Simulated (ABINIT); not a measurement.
GeAs (P-1), treated twice.

The cell holds 12 atoms: 6 Ge and 6 As. Cell: a = 3.788 Å, b = 8.468 Å, c = 9.823 Å, α = 75.1°, β = 90.0°, γ = 77.1°.

```xyz
12
Lattice="3.7876 0.0000 0.0000 1.8880 8.2553 0.0000 0.0044 2.5854 9.4767" Properties=species:S:1:pos:R:3 pbc="T T T"
Ge    1.8918    4.5005    1.9816
Ge    3.7882    6.3402    7.4951
Ge    1.8889    2.3683    0.7660
Ge    3.7911    8.4724    8.7107
Ge    3.7861    2.1731    3.8799
Ge    1.8939    8.6676    5.5969
As    3.7852    6.0374    1.6823
As    1.8948    4.8033    7.7944
As    3.7813    1.0694    1.6525
As    1.8988    9.7713    7.8242
As    1.8926    3.7020    4.2930
As    3.7874    7.1387    5.1837
```

The cell and positions are those that the Materials Project relaxed with its own functionals (PBE, PBE+U or r2SCAN), kept fixed.

The first (ABINIT, G0W0 on LDA, norm-conserving files, 4×1×1 mesh, 295 bands, screening to 89.8 eV, Godby-Needs plasmon pole) moved the gap on the mesh from 1.80 eV to 2.33 eV.

**Question.** What gap does the second give (ABINIT, evGW0 on LDA, norm-conserving files, 4×1×1 mesh, 295 bands, screening to 89.8 eV, Godby-Needs plasmon pole, carried to self-consistency)?

2.39 eV, that is +0.06 eV from the first. Updating the levels in G widens the gap a little.

A denser mesh or path gives a starting gap of 0.45 eV: the GW mesh misses a band edge, so its gaps are not the fundamental one.

The 4×1×1 mesh is coarse for this cell, which bears on the long-range parts of exchange and screening.

Measured cost of this study's runs, whether or not they are used above (ABINIT, LDA, GeAs, 12 atoms, cutoff 56 Ha), on shared hosts:

| run | k-mesh | bands | screening cutoff | frequencies | hardware | runs | wall time |
| --- | --- | --- | --- | --- | --- | --- | --- |
| SCF | 4×2×2 | – | – | – | 4 MPI ranks of AMD EPYC 7R43 (Zen 3) | 1 | 23 min |
| states at fixed density | 4×1×1 | 323 | – | – | 3 MPI ranks of AMD EPYC 7R43 (Zen 3) | 1 | 13 min |
| screening | 4×1×1 | 295 | 3.3 Ha | plasmon pole | 4 MPI ranks of AMD EPYC 7R43 (Zen 3) | 1 | 17 min |
| G0W0 self-energy | 4×1×1 | 295 | 3.3 Ha | plasmon pole | 4 MPI ranks of AMD EPYC 7R43 (Zen 3) | 1 | 59 s |
| evGW0 self-energy, one cycle | 4×1×1 | 295 | 3.3 Ha | plasmon pole | 4 MPI ranks of AMD EPYC 7R43 (Zen 3) | 3 | 9.9 to 10 min each |

Each time is that of one step. Some steps read the files of earlier runs, which need not all be listed here.

[Paths, hosts, dates, memory and timing lines, banners, echoed tables and standing remarks are left out of the program output.]

[Logs are printed without paths, hosts, clocks, repeated set-up lines and the standing remarks that a program may print on its own settings, such as how far it seeks lower states.]

[Runs of the session that timed out or met a known fault of the program may be left out.]

[Hosts, paths, dates, database ids (printed as entryN), source tags and the programs' standing remarks are cut or masked in the printed files.]

[G0W0 gaps are taken among the corrected bands and points alone; a level outside them can change the order at an edge.]

[Where the unnamed code stands beside ABINIT at settings called matched, ABINIT's density can come from a denser mesh and the files from another edition; pairs whose starting gaps differed by over 0.03 eV were left out, so agreement reads better than it is.]
